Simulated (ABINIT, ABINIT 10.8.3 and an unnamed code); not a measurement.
# Do two plane-wave codes agree on CaC2 (C2/c)?

Aim: repeat a many-body step on CaC2 (C2/c) in a second program.

Method: PBEsol and many-body steps on it, plane waves, in ABINIT 10.8.3 and the unnamed code.

## 1. Starting point

It takes space group C2/c (No. 15, monoclinic). The conventional cell has a = 6.596 Å, b = 4.163 Å, c = 7.384 Å, α = 90.00°, β = 107.32°, γ = 90.00°. Nearest to Ca lie 8 C at 2.57 to 2.80 Å. Nearest to C lie 1 C at 1.25 Å and 4 Ca at 2.57 to 2.80 Å. Farther neighbours are not listed.

The cell and positions are those that the Materials Project relaxed with its own functionals (PBE, PBE+U or r2SCAN), kept fixed.

## 2. Empty states on the mesh, 4×4×2 mesh, 336 bands

This step: ABINIT 10.8.3; DFT, PBEsol, plane waves, norm-conserving pseudopotentials.

The sums over transitions need many empty states on a uniform mesh; this step solves for them.

The input, run.abi:

```
acell 3*1.0 Angstrom
rprim 
  3.297827767800 -2.081286146600 0.000000000000
  3.297827767800 2.081286146600 0.000000000000
  -2.197991370000 0.000000000000 7.049379776000
ntypat 2
znucl 20 6
natom 6
typat 1 1 2 2 2 2
xred 
  0.174515950000 0.825484050000 0.750000000000
  0.825484050000 0.174515950000 0.250000000000
  0.420705100000 0.139672800000 0.560116910000
  0.860327200000 0.579294900000 0.939883090000
  0.139672800000 0.420705100000 0.060116910000
  0.579294900000 0.860327200000 0.439883090000
pp_dirpath "pseudos"
pseudos "Ca.upf, C.upf"
ecut 37
ngkpt 4 4 2
nshiftk 1
shiftk 0 0 0
kptopt 1
chksymbreak 0
iscf -2
irdden 1
istwfk *1
nband 336
nbdbuf 30
tolwfr 1e-09
nstep 60
prtvol 0
indata_prefix "in"
outdata_prefix "out"
tmpdata_prefix "tmp"
```

Started as:

```sh
$ OMP_NUM_THREADS=1 mpirun -n 8 abinit run.abi > log
```

Numbers of over 12 decimals in the logs are rounded to 6 here.

The log of the run:

```text
.Version 10.8.3 of ABINIT. v10.8.2 released Aug 2026.

 Symmetries : space group C2/c (# 15); Bravais mC (1-face-center monocl.)
[... echo of the input left out ...]
== DATASET  1 ==================================================================
-   mpi_nproc: 8, omp_nthreads: 1 (-1 if OMP is not activated)

--- !DatasetInfo
iteration_state: {dtset: 1, }
dimensions: {natom: 6, nkpt: 14, mband: 336, nsppol: 1, nspinor: 1, nspden: 1, mpw: 7050, }
cutoff_energies: {ecut:  37.0, pawecutdg:  -1.0, }
[...]
4.28083    4.28469    4.29369    4.29965    4.33664    4.33834    4.35297    4.35911
   4.37477    4.39440    4.39649    4.40541    4.42869    4.44793    4.46456    4.47558
 prteigrs : prtvol=0 or 1, do not print more k-points.

== END DATASET(S) ==============================================================
================================================================================

 -outvars: echo values of variables after computation  --------
            nband         336
             nkpt          14
          spgroup          15
 [... the other variables as echoed above ...]

 Calculation completed.
```

Elapsed: 3.6 min, on 8 MPI ranks of Intel Xeon 6975P-C (Granite Rapids), shared host; peak memory 1.2 GiB.

This step gave:

| Quantity | Value |
| --- | --- |
| gap | 1.892 eV |
| k of the valence top | -0.25, 0.25, 0 |
| k of the conduction bottom | 0.5, 0.5, 0 |
| least direct gap | 2.592 eV |
| k points computed | 14 |
| lowest point of the top converged band, above the valence top | 108.7008 eV |

On this mesh the gap is 1.892 eV.

The density comes from a self-consistent run that is not shown.

## 3. Screening, 4×4×2 mesh, 135 bands, screening to 141.5 eV

The RPA dielectric matrix is built and inverted for each q.

This step: RPA screening on PBEsol, plane waves, norm-conserving pseudopotentials.

run.abi, as its differences from that of step 2:

```diff
@@ -24,10 +24,11 @@
 chksymbreak 0
-iscf -2
-irdden 1
 istwfk *1
-nband 336
-nbdbuf 30
-tolwfr 1e-09
-nstep 60
-prtvol 0
+occopt 1
+irdwfk 1
+optdriver 3
+nband 135
+ecuteps 5.2
+inclvkb 2
+awtr 1
+symchi 1
 indata_prefix "in"
```

The log of the run:

```text
.Version 10.8.3 of ABINIT. v10.8.2 released Aug 2026.

 Symmetries : space group C2/c (# 15); Bravais mC (1-face-center monocl.)
[... echo of the input left out ...]
== DATASET  1 ==================================================================
-   mpi_nproc: 8, omp_nthreads: 1 (-1 if OMP is not activated)

--- !DatasetInfo
iteration_state: {dtset: 1, }
dimensions: {natom: 6, nkpt: 14, mband: 135, nsppol: 1, nspinor: 1, nspden: 1, mpw: 7050, }
cutoff_energies: {ecut:  37.0, pawecutdg:  -1.0, }
electrons: {nelect:   3.60000000E+01, charge:   0.00000000E+00, occopt:   1.00000000E+00, tsmear:   1.00000000E-02, }

 SCREENING: Calculation of the susceptibility and dielectric matrices

 Based on a program developped by R.W. Godby, V. Olevano, G. Onida, and L. Reining.
 Incorporated in ABINIT by V. Olevano, G.-M. Rignanese, and M. Torrent.
.Using double precision arithmetic ; gwpc =  8

[... cell and pseudopotentials left out ...]
--------------------------------------------------------------------------------

 ==== K-mesh for the wavefunctions ====
 Number of points in the irreducible wedge :    14
[... list of points left out ...]
 Together with  4 symmetry operations and time-reversal symmetry
 yields    32 points in the full Brillouin Zone.

 ==== Q-mesh for the screening function ====
 Number of points in the irreducible wedge :    14
[... list of points left out ...]
 Together with  4 symmetry operations and time-reversal symmetry
 yields    32 points in the full Brillouin Zone.

 setmesh: FFT mesh size selected  =    27x   27x   54
          total number of points  =        39366

 vcoul_init : cutoff-mode = AUXILIARY_FUNCTION
 q-points for optical limit:   1
     1)      0.000010    0.000020    0.000030

- screening: taking advantage of time-reversal symmetry
- Maximum band index for partially occupied states nbvw = 18
- Remaining bands to be divided among processors   nbcw = 117
- Number of bands treated by each node ~14

 Number of electrons calculated from density =   36.0000; Expected =   36.0000
 average of density, n =  0.055127
 r_s =    1.6300
 omega_plasma =   22.6484 [eV]

 calculating chi0 at frequencies [eV] :
  1    0.000000E+00    0.000000E+00
  2    0.000000E+00    2.264844E+01

--------------------------------------------------------------------------------
  q-point number  1        q = ( 0.000000, 0.000000, 0.000000) [r.l.u.]
--------------------------------------------------------------------------------
[... chi0 elements left out ...]
 For q-point:  0.000010 0.000020 0.000030
  dielectric constant =   3.8358
  dielectric constant without local fields =   4.6478

  Average fulfillment of the sum rule on Im[epsilon] for q-point    1 :     68.03  [%]
[... wings left out ...]
  q-point number  2        q = ( 0.250000, 0.000000, 0.000000) [r.l.u.]
--------------------------------------------------------------------------------
[... chi0 elements left out ...]
  Average fulfillment of the sum rule on Im[epsilon] for q-point    2 :     73.53  [%]

 [... 12 further q-points ...]
```

It took 73 s on 8 MPI ranks; peak memory 3.4 GiB; 9.7 min of CPU time.

Numbers from this step:

```yaml
eps_infinity_with_local_fields_on_this_mesh_along_the_program_s_q_direction: 3.836
the_same_without_local_fields: 4.648
plasma_frequency: 22.65 eV
plane_waves_in_the_screening_matrix: 363
```

Local fields lower ε∞ by 17 %. On a Γ-centred mesh this coarse the value itself is usually too large, while a short band sum pulls it down.

## 4. ABINIT, norm-conserving, Godby-Needs plasmon pole

The self-energy is evaluated for the states that the input lists, and the levels follow from it, in one-shot runs by the linearised quasiparticle equation.

This step: G0W0 on PBEsol, plane waves, norm-conserving pseudopotentials.

run.abi, as its differences from that of step 3:

```diff
@@ -27,8 +27,19 @@
 irdwfk 1
-optdriver 3
+optdriver 4
 nband 135
+gwcalctyp 0
+ecutsigx 37
+symsigma 1
+nkptgw 3
+kptgw 
+  -0.2500000000 0.2500000000 0.0000000000
+  0.5000000000 0.5000000000 0.0000000000
+  0.0000000000 0.0000000000 0.0000000000
+bdgw 
+  17 20
+  17 20
+  17 20
 ecuteps 5.2
-inclvkb 2
-awtr 1
-symchi 1
+irdscr 1
+ppmodel 1
 indata_prefix "in"
```

The log of the run:

```text
.Version 10.8.3 of ABINIT. v10.8.2 released Aug 2026.

 Symmetries : space group C2/c (# 15); Bravais mC (1-face-center monocl.)
[... echo of the input left out ...]
== DATASET  1 ==================================================================
-   mpi_nproc: 8, omp_nthreads: 1 (-1 if OMP is not activated)

--- !DatasetInfo
iteration_state: {dtset: 1, }
dimensions: {natom: 6, nkpt: 14, mband: 135, nsppol: 1, nspinor: 1, nspden: 1, mpw: 7050, }
cutoff_energies: {ecut:  37.0, pawecutdg:  -1.0, }
electrons: {nelect:   3.60000000E+01, charge:   0.00000000E+00, occopt:   1.00000000E+00, tsmear:   1.00000000E-02, }

 SIGMA: Calculation of the GW corrections

 Based on a program developped by R.W. Godby, V. Olevano, G. Onida, and L. Reining.
 Incorporated in ABINIT by V. Olevano, G.-M. Rignanese, and M. Torrent.
.Using double precision arithmetic ; gwpc =  8

[... cell and pseudopotentials left out ...]
--------------------------------------------------------------------------------

 ==== K-mesh for the wavefunctions ====
 Number of points in the irreducible wedge :    14
[... list of points left out ...]
 Together with  4 symmetry operations and time-reversal symmetry
 yields    32 points in the full Brillouin Zone.

 ==== Q-mesh for screening function ====
 Number of points in the irreducible wedge :    14
[... list of points left out ...]
 Together with  4 symmetry operations and time-reversal symmetry
 yields    32 points in the full Brillouin Zone.

 vcoul_init : cutoff-mode = AUXILIARY_FUNCTION
 q-points for optical limit:   1
     1)      0.000010    0.000020    0.000030
 setmesh: FFT mesh size selected  =    45x   45x   80
          total number of points  =       162000

 Number of electrons calculated from density =   36.0000; Expected =   36.0000
 average of density, n =  0.055127
 r_s =    1.6300
 omega_plasma =   22.6484 [eV]

 === KS Band Gaps ===
  >>>> For spin  1
   Minimum direct gap =   2.5918 [eV], located at k-point      :   0.5000  0.5000  0.0000
   Fundamental gap    =   1.8920 [eV], Top of valence bands at :  -0.2500  0.2500  0.0000
                                       Bottom of conduction at :   0.5000  0.5000  0.0000
 SIGMA fundamental parameters:
 PLASMON POLE MODEL  1
 number of plane-waves for SigmaX                 7007
 number of plane-waves for SigmaC and W            363
 number of plane-waves for wavefunctions          7007
 number of bands                                   135
 number of independent spin polarizations            1
 number of spinorial components                      1
 number of k-points in IBZ                          14
 number of q-points in IBZ                          14
 number of symmetry operations                       4
 number of k-points in BZ                           32
 number of q-points in BZ                           32
 number of frequencies for dSigma/dE                 9
 frequency step for dSigma/dE [eV]                0.25
 number of omega for Sigma on real axis              0
 max omega for Sigma on real axis  [eV]           0.00
 zcut for avoiding poles [eV]                     0.10

 EPSILON^-1 parameters (SCR file):
 dimension of the eps^-1 matrix on file            363
 dimension of the eps^-1 matrix used               363
 number of plane-waves for wavefunctions          7007
 number of bands                                   135
 number of q-points in IBZ                          14
 number of frequencies                               2
 number of real frequencies                          1
 number of imag frequencies                          1

 matrix elements of self-energy operator (all in [eV])

 Perturbative Calculation

--- !SelfEnergy_ee
iteration_state: {dtset: 1, }
kpoint     : [  -0.250,    0.250,    0.000, ]
spin       : 1
KS_gap     :    4.182
QP_gap     :    6.362
Delta_QP_KS:    2.180
data: !SigmaeeData |
     Band     E0 <VxcDFT>   SigX SigC(E0)      Z dSigC/dE  Sig(E)    E-E0       E
       17   2.215 -14.219 -18.194   3.028   0.777  -0.287 -14.956  -0.737   1.478
       18   2.598 -14.613 -18.591   3.111   0.777  -0.287 -15.287  -0.674   1.924
       19   6.780 -12.227  -6.836  -3.527   0.808  -0.238 -10.721   1.506   8.285
       20   7.168 -12.344  -6.782  -3.682   0.807  -0.240 -10.827   1.517   8.685

--- !SelfEnergy_ee
iteration_state: {dtset: 1, }
kpoint     : [   0.500,    0.500,    0.000, ]
spin       : 1
KS_gap     :    2.592
QP_gap     :    4.640
Delta_QP_KS:    2.048
data: !SigmaeeData |
     Band     E0 <VxcDFT>   SigX SigC(E0)      Z dSigC/dE  Sig(E)    E-E0       E
       17   1.801 -14.042 -18.383   3.325   0.774  -0.292 -14.828  -0.787   1.014
       18   1.898 -13.829 -18.124   3.230   0.776  -0.288 -14.656  -0.827   1.071
[...]
--- !SelfEnergy_ee
iteration_state: {dtset: 1, }
kpoint     : [   0.000,    0.000,    0.000, ]
spin       : 1
KS_gap     :    3.505
QP_gap     :    5.729
Delta_QP_KS:    2.224
data: !SigmaeeData |
     Band     E0 <VxcDFT>   SigX SigC(E0)      Z dSigC/dE  Sig(E)    E-E0       E
[...]
18   2.194 -13.944 -16.710   1.842   0.783  -0.277 -14.667  -0.723   1.471
       19   5.699 -11.718  -6.543  -3.336   0.816  -0.226 -10.218   1.500   7.199
       20   6.553 -12.815  -7.266  -3.446   0.810  -0.235 -11.111   1.704   8.256

== END DATASET(S) ==============================================================
================================================================================

 -outvars: echo values of variables after computation  --------
           etotal      0.0000000000E+00
            nband         135
             nkpt          14
          spgroup          15
 [... the other variables as echoed above ...]

 Calculation completed.
```

Wall time 18 s (8 MPI ranks); peak memory 3 GiB.

This step gave:

| Quantity | Value |
| --- | --- |
| G0W0 gap on the points computed | 3.787 eV |
| starting gap on the mesh | 1.892 eV |
| k of the valence top | -0.25, 0.25, 0 |
| k of the conduction bottom | 0.5, 0.5, 0 |
| Z at the valence top | 0.777 |
| Z at the conduction bottom | 0.822 |
| least direct G0W0 gap on the computed points | 4.640 eV |

The gap on the mesh goes from 1.89 eV to 3.79 eV, a correction of +1.89 eV.

## 5. Screening, 4×4×2 mesh, 135 bands, screening to 141.5 eV

This step: RPA screening on PBEsol, plane waves, norm-conserving pseudopotentials.

run.abi, as its differences from that of step 4:

```diff
@@ -27,19 +27,14 @@
 irdwfk 1
-optdriver 4
+optdriver 3
 nband 135
-gwcalctyp 0
-ecutsigx 37
-symsigma 1
-nkptgw 3
-kptgw 
-  -0.2500000000 0.2500000000 0.0000000000
-  0.5000000000 0.5000000000 0.0000000000
-  0.0000000000 0.0000000000 0.0000000000
-bdgw 
-  17 20
-  17 20
-  17 20
 ecuteps 5.2
-irdscr 1
-ppmodel 1
+inclvkb 2
+awtr 1
+symchi 1
+gwcalctyp 2
+nfreqre 16
+freqremax 40 eV
+nfreqim 8
+spmeth 1
+nomegasf 120
 indata_prefix "in"
```

The log of the run:

```text
.Version 10.8.3 of ABINIT. v10.8.2 released Aug 2026.

 Symmetries : space group C2/c (# 15); Bravais mC (1-face-center monocl.)
[... echo of the input left out ...]
== DATASET  1 ==================================================================
-   mpi_nproc: 8, omp_nthreads: 1 (-1 if OMP is not activated)

--- !DatasetInfo
iteration_state: {dtset: 1, }
dimensions: {natom: 6, nkpt: 14, mband: 135, nsppol: 1, nspinor: 1, nspden: 1, mpw: 7050, }
cutoff_energies: {ecut:  37.0, pawecutdg:  -1.0, }
electrons: {nelect:   3.60000000E+01, charge:   0.00000000E+00, occopt:   1.00000000E+00, tsmear:   1.00000000E-02, }

 SCREENING: Calculation of the susceptibility and dielectric matrices

 Based on a program developped by R.W. Godby, V. Olevano, G. Onida, and L. Reining.
 Incorporated in ABINIT by V. Olevano, G.-M. Rignanese, and M. Torrent.
.Using double precision arithmetic ; gwpc =  8

[... cell and pseudopotentials left out ...]
--------------------------------------------------------------------------------

 ==== K-mesh for the wavefunctions ====
 Number of points in the irreducible wedge :    14
[... list of points left out ...]
 Together with  4 symmetry operations and time-reversal symmetry
 yields    32 points in the full Brillouin Zone.

 ==== Q-mesh for the screening function ====
 Number of points in the irreducible wedge :    14
[... list of points left out ...]
 Together with  4 symmetry operations and time-reversal symmetry
 yields    32 points in the full Brillouin Zone.

 setmesh: FFT mesh size selected  =    27x   27x   54
          total number of points  =        39366

 vcoul_init : cutoff-mode = AUXILIARY_FUNCTION
 q-points for optical limit:   1
     1)      0.000010    0.000020    0.000030

- screening: taking advantage of time-reversal symmetry
- Maximum band index for partially occupied states nbvw = 18
- Remaining bands to be divided among processors   nbcw = 117
- Number of bands treated by each node ~14

 Number of electrons calculated from density =   36.0000; Expected =   36.0000
 average of density, n =  0.055127
 r_s =    1.6300
 omega_plasma =   22.6484 [eV]

 calculating chi0 at frequencies [eV] :
  1    0.000000E+00    0.000000E+00
  2    2.666667E+00    0.000000E+00
  3    5.333333E+00    0.000000E+00
[...]
23    0.000000E+00    5.768162E+01
 24    0.000000E+00    8.121635E+01

--------------------------------------------------------------------------------
  q-point number  1        q = ( 0.000000, 0.000000, 0.000000) [r.l.u.]
--------------------------------------------------------------------------------
[... chi0 elements left out ...]
  [... further frequencies ...]

 No. of calculated frequencies >  15, stop printing
 For q-point:  0.000010 0.000020 0.000030
  dielectric constant =   3.8537
  dielectric constant without local fields =   4.6738

  Average fulfillment of the sum rule on Im[epsilon] for q-point    1 :     68.04  [%]
[... wings left out ...]
  q-point number  2        q = ( 0.250000, 0.000000, 0.000000) [r.l.u.]
--------------------------------------------------------------------------------
[... chi0 elements left out ...]
  [... further frequencies ...]

 No. of calculated frequencies >  15, stop printing
  Average fulfillment of the sum rule on Im[epsilon] for q-point    2 :     73.53  [%]

 [... 12 further q-points ...]
```

Wall time 2.1 min (8 MPI ranks); peak memory 4.6 GiB; 17 min of CPU time.

This step gave:

| Property | Result |
| --- | --- |
| ε∞ with local fields, on this mesh, along the program's q direction | 3.854 |
| the same without local fields | 4.674 |
| plasma frequency | 22.65 eV |
| plane waves in the screening matrix | 363 |

[end of part 1 of 3]

[Paths, hosts, dates, memory and timing lines, banners, echoed tables and standing remarks are left out of the program output.]

[Logs are printed without paths, hosts, clocks, repeated set-up lines and the standing remarks that a program may print on its own settings, such as how far it seeks lower states.]

[Runs of the session that timed out or met a known fault of the program may be left out.]

[Hosts, paths, dates, database ids (printed as entryN), source tags and the programs' standing remarks are cut or masked in the printed files.]

[G0W0 gaps are taken among the corrected bands and points alone; a level outside them can change the order at an edge.]

[Where the unnamed code stands beside ABINIT at settings called matched, ABINIT's density can come from a denser mesh and the files from another edition; pairs whose starting gaps differed by over 0.03 eV were left out, so agreement reads better than it is.]
